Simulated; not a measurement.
# Collinear magnetic orders of hypothetical GdZn2Si2

Wanted: the moments of hypothetical GdZn2Si2 and the energy of each order that was tried.

Calculated with an electronic-structure code; LDA with U = 6 eV on Gd f; plane-wave spin-polarised DFT, collinear, default PAW files, relaxation of atoms and cell.

## 1. Starting point

Symmetry: I4/mmm, No. 139, tetragonal system. The conventional cell has a = 4.224 Å, b = 4.224 Å, c = 10.107 Å, α = 90.00°, β = 90.00°, γ = 90.00°. Gd has 10 Si at 3.21 to 3.88 Å and 8 Zn at 3.29 Å nearest. Nearest to Zn lie 4 Si at 2.51 Å and 4 Zn at 2.99 Å and 4 Gd at 3.29 Å. Nearest to Si lie 1 Si at 2.35 Å and 4 Zn at 2.51 Å and 5 Gd at 3.21 to 3.88 Å. invented: EuZn2Si2 (I4/mmm) with Gd for Eu. Farther neighbours are not listed.

## 2. A first, coarse relaxation

Lattice and positions are set free, within the symmetry that the program keeps.

Input file input.yaml:

```yaml
crystal:
  lattice:
    - [-2.112244, 2.112244, 5.053327]
    - [2.112244, -2.112244, 5.053327]
    - [2.112244, 2.112244, -5.053327]
  atoms:
    - { symbol: Gd, position: [0.0, 0.0, 0.0], spin: 7.0 }
    - { symbol: Zn, position: [0.25, 0.75, 0.5] }
    - { symbol: Zn, position: [0.75, 0.25, 0.5] }
    - { symbol: Si, position: [0.61649902, 0.61649902, 0.0] }
    - { symbol: Si, position: [0.38350098, 0.38350098, 0.0] }
magnetization:
  spin_polarized: true
kpoints:
  mp_grid: { grid: [8, 8, 8] }
hamiltonian:
  xc: lda
  hubbard: { sites: [{ species: Gd, l: f, u_eff: 6.0 }] }
scf:
  occupations: { method: fermi_dirac, width: 0.05 }
  lower_state_search: "off"
relax:
  adjacent_minimum: "off"
  f_tol: 0.05
  max_steps: 40
  cell: { stress_tol: 0.5 }
```

Launch:

```console
$ dft run input.yaml --threads 2 --pin off --max-ram 5120MiB --backend cpu --events-out ev --progress --plain --runs-dir out
```

Numbers of over 12 decimals in the logs are rounded to 6 here.

The program printed:

```text
Gd: projections on atomic orbitals take those of the free atom [Kr 4d10] 4f7 5s2 5p6 5d1 6s2, of charge +0.00 (hamiltonian.pseudopotentials.projection_atoms); the dataset's partial waves leave at most 2.5e-4 of an orbital's norm unspanned inside its sphere
Zn: projections on atomic orbitals take those of the free atom [Ar] 3d10 4s2, of charge +0.00 (hamiltonian.pseudopotentials.projection_atoms); the dataset's partial waves leave at most 6.8e-7 of an orbital's norm unspanned inside its sphere
Si: projections on atomic orbitals take those of the free atom [Ne] 3s2 3p2, of charge +0.00 (hamiltonian.pseudopotentials.projection_atoms); the dataset's partial waves leave at most 6.1e-8 of an orbital's norm unspanned inside its sphere
Engine: dft, aarch64-unknown-linux-gnu
Pseudopotentials: kind: paw
Pseudopotential: Gd, paw, valence charge 18, recommended cutoff 420 eV (normal), Gd.paw
Pseudopotential: Zn, paw, valence charge 12, recommended cutoff 420 eV (normal), Zn.paw
Pseudopotential: Si, paw, valence charge 4, recommended cutoff 420 eV (normal), Si.paw
Functional definition: SPW92
  exchange = slater_x
  correlation = pw_c
Crystal: 5 atoms, lattice volume = 90.183 Å³
Basis set: ecut = 420 eV, 1725 PW (Γ)
Bands: 35, of which v1, the nominal top of the filled ones, is band 25 counted from 1 (24 counted from 0)
Symmetry: 16 space group operations
Space group: I4/mmm (ITA 139), of the structure as read, at distance tolerance 4.5e-5 Å
Magnetic group: BNS 139.531 (UNI 1191), of the structure as read, at distance tolerance 4.5e-5 Å
k-points: 59 of 512
Non-local potential: Gd, projectors of the file, l = 0: 3, l = 1: 2, l = 2: 2, l = 3: 3
Non-local potential: Zn, projectors of the file, l = 0: 2, l = 1: 2, l = 2: 3, l = 3: 1
Non-local potential: Si, projectors of the file, l = 0: 2, l = 1: 2, l = 2: 2
PAW form: soft (Blöchl's): semilocal exchange-correlation on the pseudo side does not see the compensation charge
PAW frozen core: Gd, regenerated for the run's functional, and the local potential with it (the file was generated under x = pbe(κ = 0.804, μ = 0.219515), c = pbe(β = 0.066725))
PAW frozen core: Zn, regenerated for the run's functional, and the local potential with it (the file was generated under x = pbe(κ = 0.804, μ = 0.219515), c = pbe(β = 0.066725))
PAW frozen core: Si, regenerated for the run's functional, and the local potential with it (the file was generated under x = pbe(κ = 0.804, μ = 0.219515), c = pbe(β = 0.066725))
PAW one-centre angular grid: Gd, 590 points (default); XC on 64 Gauss nodes
PAW one-centre angular grid: Zn, 590 points (default); XC on 64 Gauss nodes
PAW one-centre angular grid: Si, 110 points (default); XC on 64 Gauss nodes
Initial density: superposition of atomic densities (chi_scale 0.1, normalization cell, long waves kept (reshape's long-wave potential 0.00 eV rms))
Starting moments: Σ|m| = 7 μB on 1 of 5 sites
Initial wavefunctions: pseudopotential atomic-orbital guess
Functional: x = slater, c = lda
SCF iter   1: F=—  HF=-16838.093069 eV  |F-HF|=—  |Δ(HF+E_count)|=         —  Δρ=1.85e-1 (↑1.58e-1 ↓1.85e-1)  dr2=1.15e1  dr2_m=2.19e1  M=7.562 μB ∫|m|=7.698 μB  β_m=1.00  ethr=3.10e-3  ⟨swp⟩=6.7  Hψ=18564  notcnv=0
preconditioner: auto → Kerker (q_TF=auto, 2.473 Å⁻¹)  [metal: Δε(μ)=0.009 eV  Ē_g=9.420 eV  σ=0.050 eV  W_gap=0.04  n_scr=30 (ndim 8)  ℏωp=27.1 eV  f_vac=0.000  D(μ)=2.03/eV (n_scr^D=10)]
spin=Collinear: Kerker preconditioning applied to the charge; magnetization (m = ρ↑ − ρ↓) channel mixes plain (no charge-response kernel on spin).
SCF iter   2: F=—  HF=-16832.759953 eV  |F-HF|=—  |Δ(HF+E_count)|=    5.33e0  Δρ=2.48e-2 (↑1.51e-2 ↓2.48e-2)  dr2=2.28e0  dr2_m=8.97e-2  M=7.314 μB ∫|m|=7.450 μB  β_m=0.30  ethr=3.10e-3  ⟨swp⟩=2.7  Hψ=9292  notcnv=0  defer=186
[...]
relax step   2: F+E_penalty+E_count = -16838.50130232 eV  Δ(F+E_penalty+E_count) = -3.017e-1 eV  max|allowed force component| = 5.447e-2 eV/Å  Δτ_max = 0.0392 Å  P = -0.465 GPa  Ω = 83.228 Å³  energy of the carried Pulay correction = +2.701e-3 eV  (9 SCF iters, dr2 threshold 5.00e-7 eV, accepted)
[...]
relax step   4: F+E_penalty+E_count = -16838.53130566 eV  Δ(F+E_penalty+E_count) = -7.725e-3 eV  max|allowed force component| = 7.284e-2 eV/Å  Δτ_max = 0.0018 Å  P = +0.078 GPa  Ω = 82.657 Å³  energy of the carried Pulay correction = +2.964e-3 eV  (8 SCF iters, dr2 threshold 5.00e-7 eV, accepted)
[...]
relax step   6: F+E_penalty+E_count = -16838.53049183 eV  Δ(F+E_penalty+E_count) = +1.107e-3 eV  max|allowed force component| = 4.202e-3 eV/Å  Δτ_max = 0.0000 Å  P = +0.002 GPa  Ω = 82.712 Å³  stress off target by 7.13e-2 GPa  SCF on the basis re-selected at this cell (its energy is not comparable with the rows above)  (6 SCF iters)
basis re-selected at this cell: Δ(F+E_penalty+E_count) = +1.107e-3 eV, ΔP = -0.008 GPa vs the last step (what re-selecting the basis moved, of the pressure what is left beyond the Pulay correction that the steps carried, after the strain that the cell walked since its last selection, with what the two solves' SCF thresholds leave and, on support functions, any second-order correction that the steps lacked; it is no measure of the basis error at this ecutwfc). The dense FFT grid was sized anew with the basis: this SCF ran on 45×45×45 points, the steps before it on 40×40×40, so part of this shift can come from that change (see relax.cell in the input reference). [rest of the remark cut]
SCF converged after 6 iterations
Magnetization: 7.0741 μB (28.5371 up, 21.4629 down)
Absolute magnetization: 7.2447 μB (∫|ρ↑−ρ↓|, with the PAW one-centre terms)
Spin contamination: 0.0324 ħ² per cell (⟨S²⟩ above its minimum at these occupations)
Per-site moments (μB) at R_I (Å): [(7.056233, 1.248703), (-0.00911257, 1.018939), (-0.00911257, 1.018939), (-0.016756, 0.962675), (-0.016756, 0.962675)]
Free energy (F): -16838.530492 eV
Harris-Foulkes:  -16838.530492 eV  (|F-HF|=2.26e-9)
Internal energy: -16838.517867 eV  (E = F + TS)
E sigma→0 (E₀):  -16838.524179 eV
Entropy (-TS):   -0.012625 eV (-2.525 meV/atom)
Fermi energy:    12.861702 eV
--- Per-component energies (eV) ---
  E_band       = 128.918010
  E_kinetic    = 757.434337
  E_local      = -5428.989501  (includes V_loc(G=0)·N_el)
  E_nonlocal   = 1570.123787
  E_hartree    = 2303.943190
  E_xc         = -619.919889
  E_vxc        = -463.844135  (∫ρ·V_xc dr)
  E_hubbard    = 0.110591  (on-site DFT+U / exact-exchange correction)
  E_vhub       = -20.860235  (the Hubbard potential's part of the band-sum identity)
  E_paw        = -10719.649128  (= ΣΔE_a)
  E_vpaw       = -892.830949  (= ΣTr[D̂ρ^β])
  E_aug_tail   = -0.000715  (compensation charges beyond the density's cutoff)
  E_ewald      = -4706.132517
  E_core_change = 4.561977  (= ΣΔE_core)
  E_smearing   = -0.012625  (= −TS)
  E_closure    = 0.000000  (closes the sum)
  Σ components = -16838.530492   (vs F -16838.530492, Δ=0.00e0)
--- Forces (eV/Å), atoms counted from 1 ---
  atom   1  Gd     0.00000000     0.00000000    -0.00000000
  atom   2  Zn    -0.00000000     0.00000000    -0.00000000
  atom   3  Zn     0.00000000     0.00000000     0.00000000
  atom   4  Si     0.00000000    -0.00000000     0.00420213
  atom   5  Si    -0.00000000    -0.00000000    -0.00420213
  max |Σ_I F_I| component: 3.56e-17 eV/Å
--- Stress (GPa, compression-positive) ---
       -0.032280       0.000000      -0.000000
        0.000000      -0.032280       0.000000
       -0.000000       0.000000       0.071338
  P = ⅓ Tr σ = 0.0023 GPa (0.023 kbar)
Occupation matrices written to <dir>
--- Relaxed structure (5 steps of the walk, 5 accepted, 1 SCFs on fresh bases) ---
  F+E_penalty+E_count = -16838.53049183 eV   max|allowed force component| = 4.202e-3 eV/Å   (the final SCF, on the basis selected at the relaxed cell)
  cell:  # Å, volume = 82.7124 Å³
    - [-1.975106, 1.975106, 5.300657]
    - [1.975106, -1.975106, 5.300657]
    - [1.975106, 1.975106, -5.300657]
  atoms:
    - { symbol: Gd, position: [-2.7033570899562514e-19, -2.7033570899562485e-19, 0] }
    - { symbol: Zn, position: [0.250000, 0.750000, 0.500000] }
    - { symbol: Zn, position: [0.750000, 0.250000, 0.500000] }
    - { symbol: Si, position: [0.610069, 0.610069, 0] }
    - { symbol: Si, position: [0.389931, 0.389931, 0] }
```

Elapsed: 70 s, on 2 threads of Arm Neoverse V2, shared host; peak memory 0.73 GiB.

The steps of the relaxation:

```csv
step,energy less that of the first step (eV),largest force component (eV/Å),pressure (GPa),volume (Å³)
1,0.0000,0.0466,-6.76,90.18
2,-0.3017,0.0545,-0.46,83.23
3,-0.3240,0.0036,1.75,81.38
4,-0.3317,0.0728,0.08,82.66
5,-0.3320,0.0055,0.01,82.71
6*,-0.3309,0.0042,0.00,82.71
```

Relaxation steps marked * repeat the geometry before them on a plane-wave basis chosen anew for their cell, so energy and pressure can jump there.

Forces are held to the 16 operations that the run works with; a distortion that breaks them can't arise in this run.

```csv
"conventional cell, symmetrised",before,after,change
a (Å),4.224,3.950,-6.5 %
b (Å),4.224,3.950,-6.5 %
c (Å),10.107,10.601,+4.9 %
volume (Å³/atom),18.04,16.54,-8.3 %
```

The atoms that moved most (Å, as changes of fractional coordinates times the final cell):

```csv
atom,dx,dy,dz,length
Si4,0.000,0.000,-0.068,0.068
Si5,0.000,0.000,0.068,0.068
```

The relaxed structure:

```xyz
5
Lattice="-1.9751 1.9751 5.3007 1.9751 -1.9751 5.3007 1.9751 1.9751 -5.3007" Properties=species:S:1:pos:R:3 pbc="T T T"
Gd    0.0000    0.0000    0.0000
Zn    1.9751    0.0000    2.6503
Zn    0.0000    1.9751    2.6503
Si    0.0000    0.0000    6.4675
Si    0.0000    0.0000    4.1338
```

The relaxation ends with a largest force component of 0.0042 eV/Å and a pressure of 0.00 GPa.

## 3. Relaxing the structure

This relaxation starts from the cell in which the run before ended, with a plane-wave basis chosen for that cell.

input.yaml, the sections that differ from step 2:

```yaml
crystal:
  lattice:
    - [-1.97510598, 1.97510598, 5.30065745]
    - [1.97510598, -1.97510598, 5.30065745]
    - [1.97510598, 1.97510598, -5.30065745]
  atoms:
    - { symbol: Gd, position: [0.0, 0.0, 0.0], spin: 7.0 }
    - { symbol: Zn, position: [0.25, 0.75, 0.5] }
    - { symbol: Zn, position: [0.75, 0.25, 0.5] }
    - { symbol: Si, position: [0.61006921, 0.61006921, 0.0] }
    - { symbol: Si, position: [0.38993079, 0.38993079, 0.0] }
kpoints:
  mp_grid: { grid: [12, 12, 12] }
relax:
  adjacent_minimum: "off"
  f_tol: 0.01
  max_steps: 60
  cell: {}
# magnetization, hamiltonian, scf: as in step 2
```

The program printed:

```text
basis.fft_grid_basis auto: the FFT boxes are laid along the combinations [[1, 0, 1], [0, 1, 1], [0, 0, 1]] of the cell's own vectors, 3.950, 3.950 and 5.992 Å long. The dense box has 27×27×45 points. Along the cell's own vectors, as sized, it would have 45×45×45, 2.78 times as many. Of the 16 symmetry operations that the crystal satisfies within crystal.symmetry.tolerance (time reversal apart; of a slab, those that k [...]
[...]
Crystal: 5 atoms, lattice volume = 82.712 Å³
Basis set: ecut = 420 eV, 1613 PW (Γ), FFT grids on a1+a3, a2+a3, a3
Bands: 35, of which v1, the nominal top of the filled ones, is band 25 counted from 1 (24 counted from 0)
Symmetry: 16 space group operations
[...]
k-points: 163 of 1728
[...]
Starting moments: Σ|m| = 7 μB on 1 of 5 sites
[...]
SCF iter   1: F=—  HF=-16839.454937 eV  |F-HF|=—  |Δ(HF+E_count)|=         —  Δρ=1.95e-1 (↑1.66e-1 ↓1.95e-1)  dr2=1.74e1  dr2_m=2.16e1  M=7.416 μB ∫|m|=7.582 μB  β_m=1.00  ethr=3.10e-3  ⟨swp⟩=6.4  Hψ=52006  notcnv=0
[...]
SCF iter  17: F=-16838.523088 eV  HF=-16838.523088 eV  |F-HF|=2.27e-9  |Δ(HF+E_count)|=   6.47e-7  Δρ=1.67e-6 (↑9.56e-7 ↓1.67e-6)  dr2=7.66e-9  dr2_m=3.34e-10  M=7.090 μB ∫|m|=7.241 μB  ethr=2.00e-10  ⟨swp⟩=3.0  Hψ=44170  notcnv=0
SCF 1 converged in 17 iterations: F = -16838.523088 eV  dr2 = 7.66e-9
[...]
relax step   1: F+E_penalty+E_count = -16838.52308798 eV  Δ(F+E_penalty+E_count) = +0.000e0 eV  max|allowed force component| = 2.554e-2 eV/Å  Δτ_max = 0.0000 Å  P = +0.057 GPa  Ω = 82.712 Å³  (17 SCF iters, dr2 threshold 1.00e-7 eV, accepted)
[...]
relax step   2: F+E_penalty+E_count = -16838.52311800 eV  Δ(F+E_penalty+E_count) = -3.002e-5 eV  max|allowed force component| = 1.127e-2 eV/Å  Δτ_max = 0.0006 Å  P = +0.013 GPa  Ω = 82.749 Å³  energy of the carried Pulay correction = -1.548e-5 eV  (4 SCF iters, dr2 threshold 5.82e-8 eV, accepted)
[...]
relax step   4: F+E_penalty+E_count = -16838.52314222 eV  Δ(F+E_penalty+E_count) = -1.982e-5 eV  max|allowed force component| = 4.164e-4 eV/Å  Δτ_max = 0.0000 Å  P = -0.002 GPa  Ω = 82.761 Å³  stress off target by 4.16e-3 GPa  SCF on the basis re-selected at this cell (its energy is not comparable with the rows above)  (5 SCF iters)
basis re-selected at this cell: Δ(F+E_penalty+E_count) = -1.982e-5 eV, ΔP = +0.000 GPa vs the last step (what re-selecting the basis moved, of the pressure what is left beyond the Pulay correction that the steps carried, after the strain that the cell walked since its last selection, with what the two solves' SCF thresholds leave and, on support functions, any second-order correction that the steps lacked; it is no m [...]
SCF converged after 5 iterations
Magnetization: 7.0902 μB (28.5451 up, 21.4549 down)
Absolute magnetization: 7.2426 μB (∫|ρ↑−ρ↓|, with the PAW one-centre terms)
[...]
Per-site moments (μB) at R_I (Å): [(7.058583, 1.248890), (-0.0082957, 1.018928), (-0.0082957, 1.018928), (-0.014667, 0.964232), (-0.014667, 0.964232)]
Free energy (F): -16838.523142 eV
[...]
Internal energy: -16838.509631 eV  (E = F + TS)
E sigma→0 (E₀):  -16838.516387 eV
Entropy (-TS):   -0.013511 eV (-2.702 meV/atom)
Fermi energy:    12.845120 eV
[...]
--- Forces (eV/Å), atoms counted from 1 ---
  atom   1  Gd     0.00000000     0.00000000     0.00000000
  atom   2  Zn     0.00000000     0.00000000     0.00000000
  atom   3  Zn     0.00000000     0.00000000     0.00000000
  atom   4  Si     0.00000000     0.00000000     0.00041640
  atom   5  Si     0.00000000     0.00000000    -0.00041640
  max |Σ_I F_I| component: 1.28e-17 eV/Å
--- Stress (GPa, compression-positive) ---
       -0.000181      -0.000000      -0.000000
       -0.000000      -0.000181      -0.000000
        0.000000      -0.000000      -0.004164
  P = ⅓ Tr σ = -0.0015 GPa (-0.015 kbar)
Occupation matrices written to <dir>
--- Relaxed structure (3 steps of the walk, 3 accepted, 1 SCFs on fresh bases) ---
[...]
cell:  # Å, volume = 82.7610 Å³
    - [-1.974895, 1.974895, 5.304904]
    - [1.974895, -1.974895, 5.304904]
    - [1.974895, 1.974895, -5.304904]
  atoms:
    - { symbol: Gd, position: [0, 0, 0] }
    - { symbol: Zn, position: [0.250000, 0.75, 0.5] }
    - { symbol: Zn, position: [0.75, 0.250000, 0.5] }
    - { symbol: Si, position: [0.610159, 0.610159, 0] }
    - { symbol: Si, position: [0.389841, 0.389841, 0] }
```

Elapsed: 1.8 min, on 2 threads; peak memory 1.2 GiB.

Little changed from the start: no atom moved by 0.005 Å and no cell edge by 0.1 %.

## 4. Order 1, typed as ferro +

The first start has every moment pointing the same way.

input.yaml, the sections that differ from step 3:

```yaml
crystal:
  lattice:
    - [-1.97489539, 1.97489539, 5.30490409]
    - [1.97489539, -1.97489539, 5.30490409]
    - [1.97489539, 1.97489539, -5.30490409]
  atoms:
    - { symbol: Gd, position: [0.0, 0.0, 0.0], spin: 7.0 }
    - { symbol: Zn, position: [0.25, 0.75, 0.5] }
    - { symbol: Zn, position: [0.75, 0.25, 0.5] }
    - { symbol: Si, position: [0.61015905, 0.61015905, 0.0] }
    - { symbol: Si, position: [0.38984095, 0.38984095, 0.0] }
checkpoint:
  write: ground.run
  compress: false
  write_wavefunctions: false
  write_every: 100000
# magnetization, kpoints, hamiltonian, scf: as in step 3
# relax: removed
```

The program printed:

```text
[...]
Crystal: 5 atoms, lattice volume = 82.761 Å³
Basis set: ecut = 420 eV, 1613 PW (Γ), FFT grids on a1+a3, a2+a3, a3
Bands: 35, of which v1, the nominal top of the filled ones, is band 25 counted from 1 (24 counted from 0)
Symmetry: 16 space group operations
[...]
k-points: 163 of 1728
[...]
Starting moments: Σ|m| = 7 μB on 1 of 5 sites
[...]
SCF iter   1: F=—  HF=-16839.453313 eV  |F-HF|=—  |Δ(HF+E_count)|=         —  Δρ=1.95e-1 (↑1.66e-1 ↓1.95e-1)  dr2=1.74e1  dr2_m=2.16e1  M=7.415 μB ∫|m|=7.582 μB  β_m=1.00  ethr=3.10e-3  ⟨swp⟩=6.4  Hψ=51837  notcnv=0
[...]
SCF iter  17: F=-16838.523142 eV  HF=-16838.523142 eV  |F-HF|=2.19e-9  |Δ(HF+E_count)|=   6.62e-7  Δρ=1.67e-6 (↑9.68e-7 ↓1.67e-6)  dr2=7.65e-9  dr2_m=3.33e-10  M=7.090 μB ∫|m|=7.242 μB  ethr=2.00e-10  ⟨swp⟩=1.7  Hψ=32398  notcnv=0
SCF 1 converged in 17 iterations: F = -16838.523142 eV  dr2 = 7.65e-9
[...]
SCF converged after 17 iterations
Magnetization: 7.0902 μB (28.5451 up, 21.4549 down)
Absolute magnetization: 7.2426 μB (∫|ρ↑−ρ↓|, with the PAW one-centre terms)
[...]
Per-site moments (μB) at R_I (Å): [(7.058577, 1.248890), (-0.00829526, 1.018928), (-0.00829526, 1.018928), (-0.014667, 0.964232), (-0.014667, 0.964232)]
Free energy (F): -16838.523142 eV
[...]
Internal energy: -16838.509631 eV  (E = F + TS)
E sigma→0 (E₀):  -16838.516387 eV
Entropy (-TS):   -0.013511 eV (-2.702 meV/atom)
Fermi energy:    12.845135 eV
[...]
Occupation matrices written to <dir>
```

Run time: 43 s. Hardware: 2 threads; peak memory 1 GiB; 84 s of CPU time.

In the SCF lines HF is the Harris–Foulkes energy and dr2 the Hartree energy of the density residual, in eV; the loop may stop once dr2 is under the threshold and the program's other checks hold. Hψ counts applications of the Hamiltonian.

Site moment by atom:

```csv
atom,site moment (μB)
Gd1,7.06
Zn2,-0.01
Zn3,-0.01
Si4,-0.01
Si5,-0.01
```

The run ends ferromagnetic, with moments up to 7.06 μB.

(Continued in part 2 of 2.)

[Logs and program files are shortened in this print: banners, set-up blocks, solver, clock and traceback lines can be left out without a mark of their own.]

[Logs are printed without paths, hosts, clocks, repeated set-up lines and the standing remarks that a program may print on its own settings, such as how far it seeks lower states.]

[Hosts, paths, dates, database ids (printed as entryN), source tags and the programs' standing remarks are cut or masked in the printed files.]

[Where a cell is said to come from a database of computed structures, the database is the Materials Project.]
